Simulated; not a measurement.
## K3CO (Pm-3m): from the cell to its phonons

How does K3CO (Pm-3m) vibrate, and is this structure a minimum?

Method: DFT PBEsol, scalar-relativistic, plane waves, PAW; PAW set soft_1.

## Step 1: Set-up

It takes space group Pm-3m (No. 221, cubic). The conventional cell has a = 5.231 Å, b = 5.231 Å, c = 5.231 Å, α = 90.00°, β = 90.00°, γ = 90.00°. K has 2 O at 2.62 Å nearest. Nearest to C lie 12 K at 3.70 Å. O has 6 K at 2.62 Å nearest. Farther neighbours and most contacts between anions are not listed.

## Step 2: A magnetic order at the starting cell, 5 atoms

Phonons depend on the magnetic state, so simple orders are compared first, at the starting cell. This run starts ferromagnetic.

File input.yaml:

```yaml
crystal:
  lattice:
    - [5.231062, 0.0, 0.0]
    - [0.0, 5.231062, 0.0]
    - [0.0, 0.0, 5.231062]
  atoms:
    - { symbol: K, position: [0.0, 0.0, 0.5] }
    - { symbol: K, position: [0.0, 0.5, 0.0] }
    - { symbol: K, position: [0.5, 0.0, 0.0] }
    - { symbol: C, position: [0.5, 0.5, 0.5], spin: 1.0 }
    - { symbol: O, position: [0.0, 0.0, 0.0] }
kpoints:
  mp_grid: { grid: [6, 6, 6] }
hamiltonian:
  xc: pbesol
  pseudopotentials: { kind: paw, paw: { folder: soft_1 }, xc_functional: pbe }
scf:
  occupations: { method: gaussian, width: 0.05 }
  max_iter: 100
output:
  forces: true
  stress: true
  eigenvalues: true
  populations: true
magnetization:
  spin_polarized: true
```

The run is started by

```console
$ dft run input.yaml --threads 4 --pin off --max-ram 10240MiB --backend cpu --events-out ev --progress --plain --runs-dir out
```

Numbers of over 12 decimals in the logs are rounded to 6 here.

The program printed:

```text
Engine: dft, aarch64-unknown-linux-gnu
Pseudopotentials: kind: paw
Pseudopotential: K, paw, valence charge 9, recommended cutoff 420 eV (normal), soft_1/K.paw
Pseudopotential: C, paw, valence charge 4, recommended cutoff 420 eV (normal), soft_1/C.paw
Pseudopotential: O, paw, valence charge 6, recommended cutoff 420 eV (normal), soft_1/O.paw
[...]
k-point 19 ↓: bands = [... 15 lower, 2.2135, 2.2135, 4.3566, 4.3566, 4.3566, 7.8060, 7.8060, 7.8060, ... 1 higher]
--- Löwdin populations: 5 sites ---
  site symbol       q [e]    m [muB]
     0      K      8.2385     0.0302
     1      K      8.2385     0.0302
     2      K      8.2385     0.0302
     3      C      4.6704     2.7646
     4      O      7.2896     0.1004
  spilling = 0.008768 (of n_electrons = 37.000000)
[key lines of the parts left out:]
SCF converged after 12 iterations
Magnetization: 3.0000 μB (20.0000 up, 17.0000 down)
Free energy (F): -5351.231496 eV
Fermi energy:    3.333427 eV
P = ⅓ Tr σ = -1.1834 GPa (-11.834 kbar)
```

It took 3.7 s on 4 threads of Arm Neoverse V1, shared host; peak memory 0.46 GiB; 13 s of CPU time.

This step gave:

| Item | Value |
| --- | --- |
| magnetization | 3.000 μB |
| absolute magnetization | 3.007 μB |
| site moments | 0.01079, 0.01079, 0.01079, 2.427, 0.09133 μB |
| pressure | -1.183 GPa |
| volume per atom | 28.63 Å³ |
| gap on the k-mesh | 0.3673 eV |
| gap by spin | 1.361, 0.3673 eV |
| direct gap on mesh | 0.4367 eV |

At this level the gap is 0.37 eV on the k-mesh of the self-consistent run, which can miss the band edges. The cell carries a net spin moment of 3.00 μB and an absolute one of 3.01 μB.

## Step 3: A magnetic order at the starting cell, 10 atoms

Phonons depend on the magnetic state, so simple orders are compared first, at the starting cell. This run starts antiferromagnetic, q = (0.5, 0.5, 0.5).

System of this step: K3CO (Pm-3m). It takes space group Pm-3m (No. 221, cubic). Conventional cell: a = 5.231 Å, b = 5.231 Å, c = 5.231 Å, α = 90.00°, β = 90.00°, γ = 90.00°. Nearest to K lie 2 O at 2.62 Å. Nearest to C lie 12 K at 3.70 Å. Nearest to O lie 6 K at 2.62 Å. Farther neighbours and most contacts between anions are not listed.

input.yaml, the sections that differ from step 2:

```yaml
crystal:
  lattice:
    - [5.231062, 5.231062, 0.0]
    - [5.231062, 0.0, 5.231062]
    - [5.231062, 0.0, -5.231062]
  atoms:
    - { symbol: K, position: [0.0, 0.25, 0.75] }
    - { symbol: K, position: [0.0, 0.75, 0.25] }
    - { symbol: K, position: [0.5, 0.75, 0.75] }
    - { symbol: K, position: [0.5, 0.25, 0.25] }
    - { symbol: K, position: [0.0, 0.25, 0.25] }
    - { symbol: K, position: [0.0, 0.75, 0.75] }
    - { symbol: C, position: [0.5, 0.25, 0.75], spin: 1.0 }
    - { symbol: C, position: [0.5, 0.75, 0.25], spin: -1.0 }
    - { symbol: O, position: [0.0, 0.0, 0.0] }
    - { symbol: O, position: [0.0, 0.5, 0.5] }
# kpoints, hamiltonian, scf, output, magnetization: as in step 2
```

The program printed:

```text
[...]
Crystal: 10 atoms, lattice volume = 286.286 Å³
Basis set: ecut = 420 eV, 5601 PW (Γ), exchange–correlation on 100×100×100 points (8 copies of the dense FFT grid, shifted against one another)
Bands: 48, of which v1, the nominal top of the filled ones, is band 37 counted from 1 (36 counted from 0)
Symmetry: 48 space group operations
[...]
site symbol       q [e]    m [muB]
     0      K      8.2399     0.0000
     1      K      8.2399     0.0000
     2      K      8.2399     0.0000
     3      K      8.2399     0.0000
     4      K      8.2399     0.0000
     5      K      8.2399     0.0000
     6      C      4.6586     2.7497
     7      C      4.6586    -2.7497
     8      O      7.2962     0.0000
     9      O      7.2962     0.0000
  spilling = 0.008794 (of n_electrons = 74.000000)
[key lines of the parts left out:]
SCF converged after 12 iterations
Magnetization: 0.0000 μB (37.0000 up, 37.0000 down)
Free energy (F): -10702.496850 eV
Fermi energy:    3.577702 eV
P = ⅓ Tr σ = -1.1864 GPa (-11.864 kbar)
```

Run time: 6.9 s. Hardware: 4 threads; peak memory 0.84 GiB; 26 s of CPU time.

At this level the gap is 0.85 eV on the k-mesh of the self-consistent run, which can miss the band edges. The cell carries a net spin moment of 0.00 μB and an absolute one of 5.71 μB, so the moments cancel.

## Step 4: A magnetic order at the starting cell, 10 atoms (run 2)

Phonons depend on the magnetic state, so simple orders are compared first, at the starting cell. This run starts antiferromagnetic, q = (0, 0, 0.5).

input.yaml, the sections that differ from step 3:

```yaml
crystal:
  lattice:
    - [5.231062, 0.0, 0.0]
    - [0.0, 5.231062, 0.0]
    - [0.0, 0.0, 10.462124]
  atoms:
    - { symbol: K, position: [0.0, 0.0, 0.25] }
    - { symbol: K, position: [0.0, 0.0, 0.75] }
    - { symbol: K, position: [0.0, 0.5, 0.0] }
    - { symbol: K, position: [0.0, 0.5, 0.5] }
    - { symbol: K, position: [0.5, 0.0, 0.0] }
    - { symbol: K, position: [0.5, 0.0, 0.5] }
    - { symbol: C, position: [0.5, 0.5, 0.25], spin: 1.0 }
    - { symbol: C, position: [0.5, 0.5, 0.75], spin: -1.0 }
    - { symbol: O, position: [0.0, 0.0, 0.0] }
    - { symbol: O, position: [0.0, 0.0, 0.5] }
kpoints:
  mp_grid: { grid: [6, 6, 4] }
# hamiltonian, scf, output, magnetization: as in step 3
```

The program printed:

```text
[...]
Crystal: 10 atoms, lattice volume = 286.286 Å³
Basis set: ecut = 420 eV, 5627 PW (Γ), exchange–correlation on 72×72×144 points (8 copies of the dense FFT grid, shifted against one another)
Bands: 48, of which v1, the nominal top of the filled ones, is band 37 counted from 1 (36 counted from 0)
Symmetry: 16 space group operations
[...]
site symbol       q [e]    m [muB]
     0      K      8.2382     0.0299
     1      K      8.2382    -0.0299
     2      K      8.2396     0.0000
     3      K      8.2396     0.0000
     4      K      8.2396     0.0000
     5      K      8.2396     0.0000
     6      C      4.6641     2.7568
     7      C      4.6641    -2.7568
     8      O      7.2932     0.0000
     9      O      7.2932     0.0000
  spilling = 0.008792 (of n_electrons = 74.000000)
[key lines of the parts left out:]
SCF converged after 13 iterations
Magnetization: 0.0000 μB (37.0000 up, 37.0000 down)
Free energy (F): -10702.479617 eV
Fermi energy:    3.467446 eV
P = ⅓ Tr σ = -1.1923 GPa (-11.923 kbar)
```

It took 14 s on 4 threads; peak memory 1 GiB.

The cell carries a net spin moment of 0.00 μB and an absolute one of 5.78 μB, so the moments cancel.

## Step 5: The orders compared

An antiferromagnetic start is carried into the relaxation if it ends more than 3 meV per atom below the ferromagnetic start.

Numbers from this step:

* start carried on: antiferromagnetic, q = (0.5, 0.5, 0.5)

Orders, by row:

```
                        starting order  atoms  energy from the first start (meV/atom)  largest moment (μB)  gap on mesh (eV)  net moment of the cell (μB)  order kept
                         ferromagnetic      5                                       0                 2.43              0.37                            3         yes
antiferromagnetic, q = (0.5, 0.5, 0.5)     10                                    -3.4                 2.42              0.85                            0         yes
    antiferromagnetic, q = (0, 0, 0.5)     10                                    -1.7                 2.42              0.66                            0         yes
```

The start carried on is the antiferromagnetic, q = (0.5, 0.5, 0.5) one.

## Step 6: Bringing the structure to rest

The cell and atoms are relaxed, since residual forces and stress would shift the frequencies.

input.yaml, the sections that differ from step 4:

```yaml
crystal:
  lattice:
    - [5.231062, 5.231062, 0.0]
    - [5.231062, 0.0, 5.231062]
    - [5.231062, 0.0, -5.231062]
  atoms:
    - { symbol: K, position: [0.0, 0.25, 0.75] }
    - { symbol: K, position: [0.0, 0.75, 0.25] }
    - { symbol: K, position: [0.5, 0.75, 0.75] }
    - { symbol: K, position: [0.5, 0.25, 0.25] }
    - { symbol: K, position: [0.0, 0.25, 0.25] }
    - { symbol: K, position: [0.0, 0.75, 0.75] }
    - { symbol: C, position: [0.5, 0.25, 0.75], spin: 2.66 }
    - { symbol: C, position: [0.5, 0.75, 0.25], spin: -2.66 }
    - { symbol: O, position: [0.0, 0.0, 0.0] }
    - { symbol: O, position: [0.0, 0.5, 0.5] }
kpoints:
  mp_grid: { grid: [6, 6, 6] }
scf:
  occupations: { method: gaussian, width: 0.02 }
relax:
  adjacent_minimum: "off"
  f_tol: 0.005
  max_steps: 80
  cell: { stress_tol: 0.05 }
# hamiltonian, output, magnetization: as in step 4
```

The program printed:

```text
[...]
Crystal: 10 atoms, lattice volume = 286.286 Å³
Basis set: ecut = 420 eV, 5601 PW (Γ), exchange–correlation on 100×100×100 points (8 copies of the dense FFT grid, shifted against one another)
Bands: 50, of which v1, the nominal top of the filled ones, is band 37 counted from 1 (36 counted from 0)
Symmetry: 48 space group operations
[...]
k-points: 16 of 216
[...]
Starting moments: Σ|m| = 5.32 μB on 2 of 10 sites
[...]
SCF iter   1: F=—  HF=-10704.586413 eV  |F-HF|=—  |Δ(HF+E_count)|=         —  Δρ=3.53e-2 (↑3.53e-2 ↓3.53e-2)  dr2=1.19e1  dr2_m=1.14e-1  M=0.000 μB ∫|m|=5.473 μB  β_m=0.30  ethr=3.10e-3  ⟨swp⟩=9.6  Hψ=3970  notcnv=0  defer=3
[...]
SCF iter  14: F=-10702.496850 eV  HF=-10702.496850 eV  |F-HF|=8.38e-8  |Δ(HF+E_count)|=   2.65e-7  Δρ=1.74e-6 (↑1.74e-6 ↓1.74e-6)  dr2=2.44e-8  dr2_m=3.91e-9  M=0.000 μB ∫|m|=5.708 μB  ethr=1.23e-10  ⟨swp⟩=14.1  Hψ=3815  notcnv=0
SCF 1 converged in 14 iterations: F = -10702.496850 eV  dr2 = 2.44e-8
[...]
relax step   1: F+E_penalty+E_count = -10702.49685014 eV  Δ(F+E_penalty+E_count) = +0.000e0 eV  max|allowed force component| = 1.259e-28 eV/Å  Δτ_max = 0.0000 Å  P = -1.186 GPa  Ω = 286.286 Å³  (14 SCF iters, dr2 threshold 1.00e-7 eV, accepted)
Crystal: 10 atoms, lattice volume = 268.818 Å³
Basis set: ecut = 420 eV, 5209 PW (Γ), exchange–correlation on 100×100×100 points (8 copies of the dense FFT grid, shifted against one another)
[...]
Starting moments: Σ|m| = 5.32 μB on 2 of 10 sites; this step starts from the density that it was given
[...]
iter 1 solved again at ethr=4.48e-5 eV; its pass at ethr=3.10e-3 eV (dr2=3.32e-2 eV) is discarded
[...]
SCF iter   7: F=-10702.573674 eV  HF=-10702.573673 eV  |F-HF|=7.15e-8  |Δ(HF+E_count)|=   3.95e-7  Δρ=1.89e-6 (↑1.89e-6 ↓1.89e-6)  dr2=3.68e-8  dr2_m=1.17e-9  M=0.000 μB ∫|m|=5.699 μB  ethr=1.29e-9  ⟨swp⟩=2.5  Hψ=2474  notcnv=0
SCF 2 converged in 7 iterations: F = -10702.573674 eV  dr2 = 3.68e-8
[...]
relax step   2: F+E_penalty+E_count = -10702.57367356 eV  Δ(F+E_penalty+E_count) = -7.682e-2 eV  max|allowed force component| = 1.262e-28 eV/Å  Δτ_max = 0.0000 Å  P = -0.008 GPa  Ω = 268.818 Å³  energy of the carried Pulay correction = +8.220e-3 eV  (7 SCF iters, dr2 threshold 1.00e-6 eV, accepted)
[...]
SCF iter   6: F=-10702.567995 eV  HF=-10702.567995 eV  |F-HF|=1.07e-10  |Δ(HF+E_count)|=   2.19e-9  Δρ=6.68e-8 (↑6.68e-8 ↓6.68e-8)  dr2=5.56e-11  dr2_m=2.49e-12  M=0.000 μB ∫|m|=5.699 μB  ethr=1.00e-12  ⟨swp⟩=4.1  Hψ=3106  notcnv=0
SCF 3 converged in 6 iterations: F = -10702.567995 eV  dr2 = 5.56e-11
relax step   3: F+E_penalty+E_count = -10702.56799482 eV  Δ(F+E_penalty+E_count) = +5.679e-3 eV  max|allowed force component| = 1.015e-28 eV/Å  Δτ_max = 0.0000 Å  P = -0.051 GPa  Ω = 268.818 Å³  stress off target by 5.09e-2 GPa  SCF on the basis re-selected at this cell (its energy is not comparable with the rows above)  (6 SCF iters)
[...]
relax step   4: F+E_penalty+E_count = -10702.56843432 eV  Δ(F+E_penalty+E_count) = -4.395e-4 eV  max|allowed force component| = 2.616e-29 eV/Å  Δτ_max = 0.0000 Å  P = +0.006 GPa  Ω = 268.111 Å³  energy of the carried Pulay correction = +3.392e-4 eV  (6 SCF iters, dr2 threshold 6.47e-9 eV, accepted)
[...]
SCF iter   1: F=—  HF=-10702.568239 eV  |F-HF|=—  |Δ(HF+E_count)|=         —  Δρ=4.12e-6 (↑4.12e-6 ↓4.12e-6)  dr2=2.59e-8  dr2_m=2.70e-9  M=0.000 μB ∫|m|=5.698 μB  β_m=0.30  ethr=3.27e-7  ⟨swp⟩=4.7  Hψ=6126  notcnv=0
eigensolver tolerance schedule: the retry pair's looser diagonalisation over-reported the residual by 9352.47 of it (diagonalisation noise at 74.56 of the residual, at the tolerance the schedule requests for it); recorded, not acted on — ethr = c·dr2/N_el stays at c = 1.0e-1
[...]
SCF iter   2: F=—  HF=-10702.568059 eV  |F-HF|=—  |Δ(HF+E_count)|=   1.80e-4  Δρ=2.72e-6 (↑2.72e-6 ↓2.72e-6)  dr2=1.10e-8  dr2_m=1.35e-9  M=0.000 μB ∫|m|=5.698 μB  β_m=0.49  ethr=3.50e-11  ⟨swp⟩=3.1  Hψ=1521  notcnv=0
[...]
SCF iter   6: F=-10702.568059 eV  HF=-10702.568059 eV  |F-HF|=1.27e-11  |Δ(HF+E_count)|=  2.18e-11  Δρ=2.27e-8 (↑2.27e-8 ↓2.27e-8)  dr2=6.73e-12  dr2_m=2.40e-14  M=0.000 μB ∫|m|=5.698 μB  ethr=1.00e-12  ⟨swp⟩=3.1  Hψ=1955  notcnv=0
SCF 5 converged in 6 iterations: F = -10702.568059 eV  dr2 = 6.73e-12
relax step   5: F+E_penalty+E_count = -10702.56805913 eV  Δ(F+E_penalty+E_count) = +3.752e-4 eV  max|allowed force component| = 1.979e-29 eV/Å  Δτ_max = 0.0000 Å  P = +0.004 GPa  Ω = 268.111 Å³  stress off target by 4.01e-3 GPa  SCF on the basis re-selected at this cell (its energy is not comparable with the rows above)  (6 SCF iters)
[...]
SCF converged after 6 iterations
Magnetization: 0.0000 μB (37.0000 up, 37.0000 down)
Absolute magnetization: 5.6989 μB (∫|ρ↑−ρ↓|, with the PAW one-centre terms)
[...]
Per-site moments (μB) at R_I (Å): [(-2.0247799825966916e-17, 1.055575), (2.0247799825966916e-17, 1.055575), (-4.675455258124757e-16, 1.055575), (4.675455258124757e-16, 1.055575), (4.95326745681455e-16, 1.055575), (-4.95326745681455e-16, 1.055575), (2.397374, 1.492808), (-2.397374, 1.492808), (1.757126471644217e-16, 1.055575), (-1.7571264716442157e-16, 1.055575)]
Free energy (F): -10702.568059 eV
[...]
Internal energy: -10702.568059 eV  (E = F + TS)
E sigma→0 (E₀):  -10702.568059 eV
Fermi energy:    3.989917 eV
[...]
--- Stress (GPa, compression-positive) ---
        0.004009      -0.000000      -0.000000
       -0.000000       0.004009       0.000000
       -0.000000      -0.000000       0.004009
  P = ⅓ Tr σ = 0.0040 GPa (0.040 kbar)
--- Band table (eV; the first three rows and the last of 32) ---
  k-point 0 ↑: bands = [... 33 lower, 2.5360, 3.6196, 3.6196, 3.6196, 4.9635, 4.9635, 4.9635, 5.3365, ... 9 higher]
  k-point 1 ↑: bands = [... 33 lower, 2.6296, 3.5294, 3.5471, 3.5471, 4.6777, 4.9047, 4.9047, 5.7622, ... 9 higher]
  k-point 2 ↑: bands = [... 33 lower, 2.8213, 3.3047, 3.3526, 3.3526, 4.4370, 4.8021, 4.8021, 6.4199, ... 9 higher]
  k-point 15 ↓: bands = [... 33 lower, 2.9098, 3.2947, 3.4446, 3.4938, 4.4570, 4.6162, 4.6574, 7.1555, ... 9 higher]
--- Relaxed structure (3 steps of the walk, 3 accepted, 2 SCFs on fresh bases) ---
  F+E_penalty+E_count = -10702.56805913 eV   max|allowed force component| = 1.979e-29 eV/Å   (the final SCF, on the basis selected at the relaxed cell)
  cell:  # Å, volume = 268.1112 Å³
    - [5.117938, 5.117938, 0]
    - [5.117938, 0, 5.117938]
    - [5.117938, 0, -5.117938]
  atoms:
    - { symbol: K, position: [0, 0.25, 0.75] }
    - { symbol: K, position: [0, 0.75, 0.25] }
    - { symbol: K, position: [0.5, 0.75, 0.75] }
    - { symbol: K, position: [0.5, 0.25, 0.25] }
    - { symbol: K, position: [0, 0.25, 0.25] }
    - { symbol: K, position: [0, 0.75, 0.75] }
    - { symbol: C, position: [0.5, 0.250000, 0.750000] }
    - { symbol: C, position: [0.5, 0.750000, 0.25] }
    - { symbol: O, position: [0, 0, 0] }
    - { symbol: O, position: [0, 0.5, 0.5] }
--- Löwdin populations: 10 sites ---
  site symbol       q [e]    m [muB]
     0      K      8.2316     0.0000
     1      K      8.2316     0.0000
     2      K      8.2316     0.0000
     3      K      8.2316     0.0000
     4      K      8.2316     0.0000
     5      K      8.2316     0.0000
     6      C      4.6569     2.7508
     7      C      4.6569    -2.7508
     8      O      7.3146     0.0000
     9      O      7.3146     0.0000
  spilling = 0.009018 (of n_electrons = 74.000000)
```

Run time: 25 s. Hardware: 4 threads; peak memory 0.87 GiB.

Relaxation path:

```
step  energy less that of the first step (eV)  largest force component (eV/Å)  pressure (GPa)  volume (Å³)
   1                                   0.0000                          0.0000           -1.19       286.29
   2                                  -0.0768                          0.0000           -0.01       268.82
  3*                                  -0.0711                          0.0000           -0.05       268.82
   4                                  -0.0716                          0.0000            0.01       268.11
  5*                                  -0.0712                          0.0000            0.00       268.11
```

Relaxation steps marked * repeat the geometry before them on a plane-wave basis chosen anew for their cell, so energy and pressure can jump there.

The run keeps the 48 symmetry operations that it works with, so distortions that break them were not tested.

| cell as run | before | after | change |
| --- | --- | --- | --- |
| a (Å) | 7.398 | 7.238 | -2.2 % |
| b (Å) | 7.398 | 7.238 | -2.2 % |
| c (Å) | 7.398 | 7.238 | -2.2 % |
| volume (Å³/atom) | 28.63 | 26.81 | -6.3 % |

This step gave:

```yaml
absolute_magnetization: 5.699 μB
pressure: 0.004009 GPa
gap_on_the_k_mesh: 0.7408 eV
volume_per_atom: 26.81 Å³
gap_by_spin: 0.7408, 0.7408 eV
direct_gap_on_mesh: 0.8513 eV
```

In this step the volume went from 28.63 to 26.81 Å³/atom.

## Step 7: Tight relaxation

Phonons need a cell at rest on their own settings, so the relaxation is repeated with tight tolerances on forces and stress on the k mesh and occupations of the first response run.

input.yaml, the sections that differ from step 6:

```yaml
crystal:
  lattice:
    - [5.1179378756, 5.1179378756, 0.0]
    - [5.1179378756, 0.0, 5.1179378756]
    - [5.1179378756, 0.0, -5.1179378756]
  atoms:
    - { symbol: K, position: [0.0, 0.25, 0.75] }
    - { symbol: K, position: [0.0, 0.75, 0.25] }
    - { symbol: K, position: [0.5, 0.75, 0.75] }
    - { symbol: K, position: [0.5, 0.25, 0.25] }
    - { symbol: K, position: [0.0, 0.25, 0.25] }
    - { symbol: K, position: [0.0, 0.75, 0.75] }
    - { symbol: C, position: [0.5, 0.25, 0.75], spin: 2.64 }
    - { symbol: C, position: [0.5, 0.75, 0.25], spin: -2.64 }
    - { symbol: O, position: [0.0, 0.0, 0.0] }
    - { symbol: O, position: [0.0, 0.5, 0.5] }
relax:
  adjacent_minimum: "off"
  f_tol: 0.001
  max_steps: 60
  cell: { stress_tol: 0.01 }
# kpoints, hamiltonian, scf, output, magnetization: as in step 6
```

The program printed:

```text
[...]
Crystal: 10 atoms, lattice volume = 268.111 Å³
Basis set: ecut = 420 eV, 5209 PW (Γ), exchange–correlation on 100×100×100 points (8 copies of the dense FFT grid, shifted against one another)
Bands: 50, of which v1, the nominal top of the filled ones, is band 37 counted from 1 (36 counted from 0)
Symmetry: 48 space group operations
[...]
site symbol       q [e]    m [muB]
     0      K      8.2316    -0.0000
     1      K      8.2316    -0.0000
     2      K      8.2316    -0.0000
     3      K      8.2316    -0.0000
     4      K      8.2316    -0.0000
     5      K      8.2316    -0.0000
     6      C      4.6569     2.7508
     7      C      4.6569    -2.7508
     8      O      7.3146    -0.0000
     9      O      7.3146    -0.0000
  spilling = 0.009018 (of n_electrons = 74.000000)
[key lines of the parts left out:]
SCF converged after 6 iterations
Magnetization: 0.0000 μB (37.0000 up, 37.0000 down)
Free energy (F): -10702.568059 eV
Fermi energy:    3.989917 eV
P = ⅓ Tr σ = 0.0040 GPa (0.040 kbar)
```

It took 12 s on 4 threads; peak memory 0.83 GiB.

Little changed from the start: no atom moved by 0.005 Å and no cell edge by 0.1 %.

Numbers from this step:

| Property | Result |
| --- | --- |
| pressure | 0.004008 GPa |

The forces vanish by symmetry and the pressure is 0.004 GPa, within the tolerances set. The cell now holds 26.81 Å³/atom.

[end of part 1 of 2]

[Logs are printed without paths, hosts, clocks, repeated set-up lines and the standing remarks that a program may print on its own settings, such as how far it seeks lower states.]

[Hosts, paths, dates, database ids (printed as entryN), source tags and the programs' standing remarks are cut or masked in the printed files.]
